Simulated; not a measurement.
# Collinear magnetic orders of CrWO4, part 2 of 2

A self-consistent run ends on one state, which hangs on the start. Several orders of CrWO4 are therefore started and their energies compared.

Plane-wave spin-polarised DFT; first run at PBEsol with U = 3.5 eV on Cr d; each input names its own settings.

So far, largest site moment (μB): step 2 (run 1 (ferro +)) 2.49; step 3 (order 2, typed as antiferro q=(0,1/2,1/2) +−) 2.46; step 4 (start 3: antiferro q=(0,1/2,0) +−) 2.47.

### Step 5. Order 4, typed as antiferro q=(0,0,1/2) +−

Level of this step: PBEsol with U = 3.5 eV on Cr d; plane-wave spin-polarised DFT, collinear, default PAW files, self-consistent single point.

The shells start from the occupation matrices of the lowest run so far, in the hope that the orders share one orbital state.

This order needs a doubled cell of 12 atoms.

This run holds the same structure in another cell (b 9.322 → 4.661 Å, c 2.924 → 5.847 Å).

Input file input.yaml:

```yaml
crystal:
  lattice:
    - [3.236317236, -3.3540971171, 0.0]
    - [3.236317236, 3.3540971171, 0.0]
    - [0.0, 0.0, 5.8470350798]
  atoms:
    - { symbol: Cr, position: [0.5, 0.5, 0.25], spin: 3.0 }
    - { symbol: Cr, position: [0.5, 0.5, 0.75], spin: -3.0 }
    - { symbol: W, position: [0.0, 0.0, 0.0] }
    - { symbol: W, position: [0.0, 0.0, 0.5] }
    - { symbol: O, position: [0.79530282, 0.20469717, 0.25] }
    - { symbol: O, position: [0.79530282, 0.20469717, 0.75] }
    - { symbol: O, position: [0.20469717, 0.79530282, 0.25] }
    - { symbol: O, position: [0.20469717, 0.79530282, 0.75] }
    - { symbol: O, position: [0.70493355, 0.70493355, 0.0] }
    - { symbol: O, position: [0.70493355, 0.70493355, 0.5] }
    - { symbol: O, position: [0.29506645, 0.29506645, 0.0] }
    - { symbol: O, position: [0.29506645, 0.29506645, 0.5] }
magnetization:
  spin_polarized: true
kpoints:
  mp_grid: { grid: [6, 6, 5] }
hamiltonian:
  xc: pbesol
  hubbard:
    occupation_matrices:
      a0_more:
        matrix:
          - [0.8148, 0.0, 0.0, -0.2725, 0.0007]
          - [0.0, 0.3382, 0.0013, 0.0, 0.0]
          - [0.0, 0.0013, 0.973, 0.0, 0.0]
          - [-0.2725, 0.0, 0.0, 0.5483, 0.0007]
          - [0.0007, 0.0, 0.0, 0.0007, 0.9697]
      a0_less:
        matrix:
          - [0.1109, 0.0, 0.0, 0.0693, 0.0002]
          - [0.0, 0.2282, 0.0004, 0.0, 0.0]
          - [0.0, 0.0004, 0.0755, 0.0, 0.0]
          - [0.0693, 0.0, 0.0, 0.1863, 0.0007]
          - [0.0002, 0.0, 0.0, 0.0007, 0.0823]
    sites:
      - { site: 0, l: d, u_eff: 3.5, starting_ns: [{ spin: up, occupation_matrix: a0_more }, { spin: down, occupation_matrix: a0_less }] }
      - { site: 1, l: d, u_eff: 3.5, starting_ns: [{ spin: up, occupation_matrix: a0_less }, { spin: down, occupation_matrix: a0_more }] }
    projectors: ortho-atomic
scf:
  occupations: { method: fermi_dirac, width: 0.1 }
  lower_state_search: "off"
checkpoint:
  write: ground.run
  compress: false
  write_wavefunctions: false
  write_every: 100000
```

Run with:

```bash
$ dft run input.yaml --threads 4 --pin off --max-ram 8192MiB --backend cpu --events-out ev --progress --plain --runs-dir out
```

Numbers of over 12 decimals in the logs are rounded to 6 here.

The log of the run:

```text
[...]
Free energy (F): -31698.491926 eV
[...]
Internal energy: -31698.408460 eV  (E = F + TS)
E sigma→0 (E₀):  -31698.450193 eV
Entropy (-TS):   -0.083466 eV (-6.956 meV/atom)
Fermi energy:    12.736909 eV
[...]
--- Specified on-site occupations, and those of the state reported ---
  electrons in the specified blocks: 8.6544 specified, 8.6536 found
[...]
Occupation matrices written to <dir>
[key lines of the parts left out:]
SCF converged after 15 iterations
Magnetization: 0.0000 μB (52.0000 up, 52.0000 down)
```

Run time: 12 s. Hardware: 4 threads of Arm Neoverse V2, shared host; peak memory 1 GiB.

The run ends antiferromagnetic, with moments up to 2.46 μB, 2.12 meV an atom below the first run in free energy.

### Step 6. Run 5 (antiferro q=(1/2,1/2,0) +−)

The shells start from the occupation matrices of the lowest run so far, in the hope that the orders share one orbital state.

This order needs a doubled cell of 12 atoms.

This run holds the same structure in another cell (a 4.661 → 9.322 Å, b 4.661 → 6.473 Å, c 5.847 → 2.924 Å, γ 92.0 → 46.0°).

Input file input.yaml:

```yaml
crystal:
  lattice:
    - [6.472634472, -6.7081942342, 0.0]
    - [6.472634472, 0.0, 0.0]
    - [0.0, 0.0, 2.9235175399]
  atoms:
    - { symbol: Cr, position: [0.0, 0.5, 0.5], spin: 3.0 }
    - { symbol: Cr, position: [0.5, 0.5, 0.5], spin: -3.0 }
    - { symbol: W, position: [0.0, 0.0, 0.0] }
    - { symbol: W, position: [0.5, 0.0, 0.0] }
    - { symbol: O, position: [0.295302825, 0.20469717, 0.5] }
    - { symbol: O, position: [0.795302825, 0.20469717, 0.5] }
    - { symbol: O, position: [0.704697175, 0.79530282, 0.5] }
    - { symbol: O, position: [0.204697175, 0.79530282, 0.5] }
    - { symbol: O, position: [0.0, 0.70493355, 0.0] }
    - { symbol: O, position: [0.5, 0.70493355, 0.0] }
    - { symbol: O, position: [0.0, 0.29506645, 0.0] }
    - { symbol: O, position: [0.5, 0.29506645, 0.0] }
magnetization:
  spin_polarized: true
kpoints:
  mp_grid: { grid: [3, 6, 10] }
hamiltonian:
  xc: pbesol
  hubbard:
    occupation_matrices:
      a0_more:
        matrix:
          - [0.8134, 0.0, 0.0, -0.2742, 0.0]
          - [0.0, 0.3392, 0.0, 0.0, 0.0]
          - [0.0, 0.0, 0.9728, 0.0, 0.0]
          - [-0.2742, 0.0, 0.0, 0.5463, 0.0]
          - [0.0, 0.0, 0.0, 0.0, 0.97]
      a0_less:
        matrix:
          - [0.1097, 0.0, 0.0, 0.068, 0.0]
          - [0.0, 0.2309, 0.0, 0.0, 0.0]
          - [0.0, 0.0, 0.0763, 0.0, 0.0]
          - [0.068, 0.0, 0.0, 0.1846, 0.0]
          - [0.0, 0.0, 0.0, 0.0, 0.0836]
    sites:
      - { site: 0, l: d, u_eff: 3.5, starting_ns: [{ spin: up, occupation_matrix: a0_more }, { spin: down, occupation_matrix: a0_less }] }
      - { site: 1, l: d, u_eff: 3.5, starting_ns: [{ spin: up, occupation_matrix: a0_less }, { spin: down, occupation_matrix: a0_more }] }
    projectors: ortho-atomic
scf:
  occupations: { method: fermi_dirac, width: 0.1 }
  lower_state_search: "off"
checkpoint:
  write: ground.run
  compress: false
  write_wavefunctions: false
  write_every: 100000
```

The log of the run:

```text
[...]
Crystal: 12 atoms, lattice volume = 126.938 Å³
Basis set: ecut = 420 eV, 2483 PW (Γ)
Bands: 67, of which v1, the nominal top of the filled ones, is band 52 counted from 1 (51 counted from 0)
Symmetry: 8 space group operations
[...]
k-points: 48 of 180
[...]
Starting moments: Σ|m| = 6 μB on 2 of 12 sites
[...]
Free energy (F): -31698.479678 eV
[...]
Internal energy: -31698.394940 eV  (E = F + TS)
E sigma→0 (E₀):  -31698.437309 eV
Entropy (-TS):   -0.084738 eV (-7.062 meV/atom)
Fermi energy:    12.651689 eV
[...]
--- Specified on-site occupations, and those of the state reported ---
  electrons in the specified blocks: 8.6536 specified, 8.6524 found
[...]
Occupation matrices written to <dir>
[key lines of the parts left out:]
SCF converged after 15 iterations
Magnetization: 0.0000 μB (52.0000 up, 52.0000 down)
```

Wall time 11 s (4 threads); peak memory 0.89 GiB; 43 s of CPU time.

The run ends antiferromagnetic, with moments up to 2.48 μB, 1.10 meV an atom below the first run in free energy.

### Step 7. Order 6, typed as antiferro q=(0,1/2,1/2) +−

An open shell under U can end in several orbital states, so this order is run again from the occupation matrices of the lowest run so far.

input.yaml, the sections that differ from step 6:

```yaml
crystal:
  lattice:
    - [3.236317236, -3.3540971171, 0.0]
    - [6.472634472, 6.7081942342, 0.0]
    - [3.236317236, 3.3540971171, 2.9235175399]
  atoms:
    - { symbol: Cr, position: [0.5, 0.0, 0.5], spin: 3.0 }
    - { symbol: Cr, position: [0.5, 0.5, 0.5], spin: -3.0 }
    - { symbol: W, position: [0.0, 0.0, 0.0] }
    - { symbol: W, position: [0.0, 0.5, 0.0] }
    - { symbol: O, position: [0.79530282, 0.852348585, 0.5] }
    - { symbol: O, position: [0.79530282, 0.352348585, 0.5] }
    - { symbol: O, position: [0.20469717, 0.14765141, 0.5] }
    - { symbol: O, position: [0.20469717, 0.64765141, 0.5] }
    - { symbol: O, position: [0.70493355, 0.352466775, 0.0] }
    - { symbol: O, position: [0.70493355, 0.852466775, 0.0] }
    - { symbol: O, position: [0.29506645, 0.147533225, 0.0] }
    - { symbol: O, position: [0.29506645, 0.647533225, 0.0] }
kpoints:
  mp_grid: { grid: [6, 6, 12] }
# magnetization, hamiltonian, scf, checkpoint: as in step 6
```

The log of the run:

```text
[...]
Crystal: 12 atoms, lattice volume = 126.938 Å³
Basis set: ecut = 420 eV, 2489 PW (Γ)
Bands: 67, of which v1, the nominal top of the filled ones, is band 52 counted from 1 (51 counted from 0)
Symmetry: 4 space group operations
[...]
k-points: 134 of 432
[...]
Starting moments: Σ|m| = 6 μB on 2 of 12 sites
[...]
Free energy (F): -31698.485610 eV
[...]
Internal energy: -31698.403877 eV  (E = F + TS)
E sigma→0 (E₀):  -31698.444743 eV
Entropy (-TS):   -0.081733 eV (-6.811 meV/atom)
Fermi energy:    12.688189 eV
[...]
--- Specified on-site occupations, and those of the state reported ---
  electrons in the specified blocks: 8.6536 specified, 8.6543 found
[...]
Occupation matrices written to <dir>
[key lines of the parts left out:]
SCF converged after 15 iterations
Magnetization: 0.0000 μB (52.0000 up, 52.0000 down)
```

The job ended after 24 s (4 threads; peak memory 1.7 GiB).

The run ends antiferromagnetic, with moments up to 2.46 μB, 1.59 meV an atom below the first run in free energy.

It ends on the same state as the earlier run of this order.

### Step 8. Order 7, typed as ferro +

The same order again, its shells started from the orbital state of the lowest run.

Input file input.yaml:

```yaml
crystal:
  lattice:
    - [3.236317236, -3.3540971171, 0.0]
    - [3.236317236, 3.3540971171, 0.0]
    - [0.0, 0.0, 2.9235175399]
  atoms:
    - { symbol: Cr, position: [0.5, 0.5, 0.5], spin: 3.0 }
    - { symbol: W, position: [0.0, 0.0, 0.0] }
    - { symbol: O, position: [0.79530282, 0.20469717, 0.5] }
    - { symbol: O, position: [0.20469717, 0.79530282, 0.5] }
    - { symbol: O, position: [0.70493355, 0.70493355, 0.0] }
    - { symbol: O, position: [0.29506645, 0.29506645, 0.0] }
magnetization:
  spin_polarized: true
kpoints:
  mp_grid: { grid: [6, 6, 10] }
hamiltonian:
  xc: pbesol
  hubbard:
    occupation_matrices:
      a0_more:
        matrix:
          - [0.8134, 0.0, 0.0, -0.2742, 0.0]
          - [0.0, 0.3392, 0.0, 0.0, 0.0]
          - [0.0, 0.0, 0.9728, 0.0, 0.0]
          - [-0.2742, 0.0, 0.0, 0.5463, 0.0]
          - [0.0, 0.0, 0.0, 0.0, 0.97]
      a0_less:
        matrix:
          - [0.1097, 0.0, 0.0, 0.068, 0.0]
          - [0.0, 0.2309, 0.0, 0.0, 0.0]
          - [0.0, 0.0, 0.0763, 0.0, 0.0]
          - [0.068, 0.0, 0.0, 0.1846, 0.0]
          - [0.0, 0.0, 0.0, 0.0, 0.0836]
    sites:
      - { site: 0, l: d, u_eff: 3.5, starting_ns: [{ spin: up, occupation_matrix: a0_more }, { spin: down, occupation_matrix: a0_less }] }
    projectors: ortho-atomic
scf:
  occupations: { method: fermi_dirac, width: 0.1 }
  lower_state_search: "off"
checkpoint:
  write: ground.run
  compress: false
  write_wavefunctions: false
  write_every: 100000
```

The log of the run:

```text
[...]
Crystal: 6 atoms, lattice volume = 63.469 Å³
Basis set: ecut = 420 eV, 1241 PW (Γ)
Bands: 34, of which v1, the nominal top of the filled ones, is band 26 counted from 1 (25 counted from 0)
Symmetry: 8 space group operations
[...]
k-points: 78 of 360
[...]
Starting moments: Σ|m| = 3 μB on 1 of 6 sites
[...]
Free energy (F): -15849.233260 eV
[...]
Internal energy: -15849.195646 eV  (E = F + TS)
E sigma→0 (E₀):  -15849.214453 eV
Entropy (-TS):   -0.037613 eV (-6.269 meV/atom)
Fermi energy:    12.670248 eV
[...]
--- Specified on-site occupations, and those of the state reported ---
  electrons in the specified blocks: 4.3268 specified, 4.3247 found
[...]
Occupation matrices written to <dir>
[key lines of the parts left out:]
SCF converged after 15 iterations
Magnetization: 3.2381 μB (27.6190 up, 24.3810 down)
```

Wall time 5.8 s (4 threads); peak memory 0.54 GiB.

The run ends ferromagnetic, with moments up to 2.49 μB.

It ends on the same state as the earlier run of this order.

### Step 9. Start 8: antiferro q=(0,1/2,0) +−

An open shell under U can end in several orbital states, so this order is run again from the occupation matrices of the lowest run so far.

Input file input.yaml:

```yaml
crystal:
  lattice:
    - [3.236317236, -3.3540971171, 0.0]
    - [6.472634472, 6.7081942342, 0.0]
    - [0.0, 0.0, 2.9235175399]
  atoms:
    - { symbol: Cr, position: [0.5, 0.25, 0.5], spin: 3.0 }
    - { symbol: Cr, position: [0.5, 0.75, 0.5], spin: -3.0 }
    - { symbol: W, position: [0.0, 0.0, 0.0] }
    - { symbol: W, position: [0.0, 0.5, 0.0] }
    - { symbol: O, position: [0.79530282, 0.102348585, 0.5] }
    - { symbol: O, position: [0.79530282, 0.602348585, 0.5] }
    - { symbol: O, position: [0.20469717, 0.39765141, 0.5] }
    - { symbol: O, position: [0.20469717, 0.89765141, 0.5] }
    - { symbol: O, position: [0.70493355, 0.352466775, 0.0] }
    - { symbol: O, position: [0.70493355, 0.852466775, 0.0] }
    - { symbol: O, position: [0.29506645, 0.147533225, 0.0] }
    - { symbol: O, position: [0.29506645, 0.647533225, 0.0] }
magnetization:
  spin_polarized: true
kpoints:
  mp_grid: { grid: [6, 3, 10] }
hamiltonian:
  xc: pbesol
  hubbard:
    occupation_matrices:
      a0_more:
        matrix:
          - [0.8134, 0.0, 0.0, -0.2742, 0.0]
          - [0.0, 0.3392, 0.0, 0.0, 0.0]
          - [0.0, 0.0, 0.9728, 0.0, 0.0]
          - [-0.2742, 0.0, 0.0, 0.5463, 0.0]
          - [0.0, 0.0, 0.0, 0.0, 0.97]
      a0_less:
        matrix:
          - [0.1097, 0.0, 0.0, 0.068, 0.0]
          - [0.0, 0.2309, 0.0, 0.0, 0.0]
          - [0.0, 0.0, 0.0763, 0.0, 0.0]
          - [0.068, 0.0, 0.0, 0.1846, 0.0]
          - [0.0, 0.0, 0.0, 0.0, 0.0836]
    sites:
      - { site: 0, l: d, u_eff: 3.5, starting_ns: [{ spin: up, occupation_matrix: a0_more }, { spin: down, occupation_matrix: a0_less }] }
      - { site: 1, l: d, u_eff: 3.5, starting_ns: [{ spin: up, occupation_matrix: a0_less }, { spin: down, occupation_matrix: a0_more }] }
    projectors: ortho-atomic
scf:
  occupations: { method: fermi_dirac, width: 0.1 }
  lower_state_search: "off"
checkpoint:
  write: ground.run
  compress: false
  write_wavefunctions: false
  write_every: 100000
```

The log of the run:

```text
[...]
Crystal: 12 atoms, lattice volume = 126.938 Å³
Basis set: ecut = 420 eV, 2481 PW (Γ)
Bands: 67, of which v1, the nominal top of the filled ones, is band 52 counted from 1 (51 counted from 0)
Symmetry: 4 space group operations
[...]
k-points: 60 of 180
[...]
Starting moments: Σ|m| = 6 μB on 2 of 12 sites
[...]
Free energy (F): -31698.454582 eV
[...]
Internal energy: -31698.360232 eV  (E = F + TS)
E sigma→0 (E₀):  -31698.407407 eV
Entropy (-TS):   -0.094349 eV (-7.862 meV/atom)
Fermi energy:    12.746780 eV
[...]
--- Specified on-site occupations, and those of the state reported ---
  electrons in the specified blocks: 8.6536 specified, 8.6492 found
[...]
Occupation matrices written to <dir>
[key lines of the parts left out:]
SCF converged after 15 iterations
Magnetization: 0.0000 μB (52.0000 up, 52.0000 down)
```

It took 13 s on 4 threads; peak memory 0.98 GiB; 50 s of CPU time.

The run ends antiferromagnetic, with moments up to 2.47 μB, 0.995 meV an atom above the first run in free energy.

It ends on the same state as the earlier run of this order.

### Step 10. Ranking

Lowest of the starts tried; no proof of the ground state. Ranking, by row:

| typed order | final state | order kept | energy over the lowest (meV an atom) | energy (meV a magnetic atom) | largest moment (μB) | net moment (μB a cell) | atoms |
| --- | --- | --- | --- | --- | --- | --- | --- |
| antiferro q=(0,0,1/2) +- | antiferromagnetic | yes | 0 | 0 | 2.462 | 0 | 12 |
| antiferro q=(0,1/2,1/2) +- | antiferromagnetic | yes | 0.526 | 3.158 | 2.465 | 0 | 12 |
| antiferro q=(1/2,1/2,0) +- | antiferromagnetic | yes | 1.021 | 6.124 | 2.484 | 0 | 12 |
| ferro + | ferromagnetic | yes | 2.117 | 12.7 | 2.493 | 3.238 | 6 |
| antiferro q=(0,1/2,0) +- | antiferromagnetic | yes | 3.112 | 18.67 | 2.466 | 0 | 12 |

### Step 11. Do the couplings give these energies?

Couplings from a run on the lowest state (constrained moments), the nearest shells, then any above a tenth of the largest J:

| pair | distance (Å) | mean J (meV) | range within the shell (meV) |
| --- | --- | --- | --- |
| Cr–Cr | 2.92 | -1.98 | 0 |
| Cr–Cr | 4.66 | -0.118 | 0 |
| Cr–Cr | 5.50 | -0.281 | 0 |
| Cr–Cr | 5.85 | 1.07 | 0 |
| Cr–Cr | 6.47 | 1.82 | 0 |
| Cr–Cr | 6.71 | 0.198 | 0 |
| Cr–Cr | 7.10 | 1.41 | 0 |
| Cr–Cr | 7.32 | -0.184 | 0 |
| Cr–Cr | 8.77 | -0.563 | 0 |

With E = −Σ J e·e over ordered pairs, summed pair by pair out to 11.69 Å, the orders cost (meV a magnetic atom):

```csv
typed order,self-consistent,from the couplings
"antiferro q=(0,0,1/2) +-",0.0,0.0
"antiferro q=(0,1/2,1/2) +-",3.2,2.6
"antiferro q=(1/2,1/2,0) +-",6.1,-0.4
ferro +,12.7,5.4
"antiferro q=(0,1/2,0) +-",18.7,22.0
```

### Step 12. Outcome

| Quantity | Value |
| --- | --- |
| lowest state found | antiferromagnetic (typed antiferro q=(0,0,1/2) +−) |
| largest site moment in that state | 2.46 μB |
| net moment a cell in that state | 0 μB |
| next state | antiferromagnetic, 3.16 meV a magnetic atom higher |

Of the runs that finished, the antiferromagnetic state from the start «antiferro q=(0,0,1/2) +−» lies lowest, with moments up to 2.46 μB, 3.2 meV a magnetic atom below the next, another antiferromagnetic state. The moments on Cr change by no more than 2 % between the orders, so they keep their size. A coupling run on the lowest state with moments reads a negative rotation (-3.5 meV a cell at q = (0.17, 0.17, 0.00) of its cell, a point of a coarse mesh), so another order, collinear or not, may lie lower; for orders in the ranking the self-consistent energies outweigh this reading. The couplings rank the orders otherwise than the self-consistent runs; why was not tested.

**Limits.** The k meshes of the cells are not all equivalent, which blurs small differences. Only free energies at a smearing of 0.1 eV are compared; with states at the Fermi level the differences shift at zero width. Only 5 distinct collinear end states were compared; further patterns, canted and longer-period orders are not in the ranking. The cell is a computed entry of a database, at its computed volume; whether it is the phase that this substance takes at low temperature was not checked, so the results belong to this structure alone. The program's own search for lower states was off in the run that this rests on. This state has no gap, for one spin at least. Whether the real crystal is a metal was not checked: correlation or a distortion that this level or cell lacks can open a gap in such compounds, and a U can create order in a metal.

[Logs and program files are shortened in this print: banners, set-up blocks, solver, clock and traceback lines can be left out without a mark of their own.]

[Logs are printed without paths, hosts, clocks, repeated set-up lines and the standing remarks that a program may print on its own settings, such as how far it seeks lower states.]

[Hosts, paths, dates, database ids (printed as entryN), source tags and the programs' standing remarks are cut or masked in the printed files.]

[Where a cell is said to come from a database of computed structures, the database is the Materials Project.]
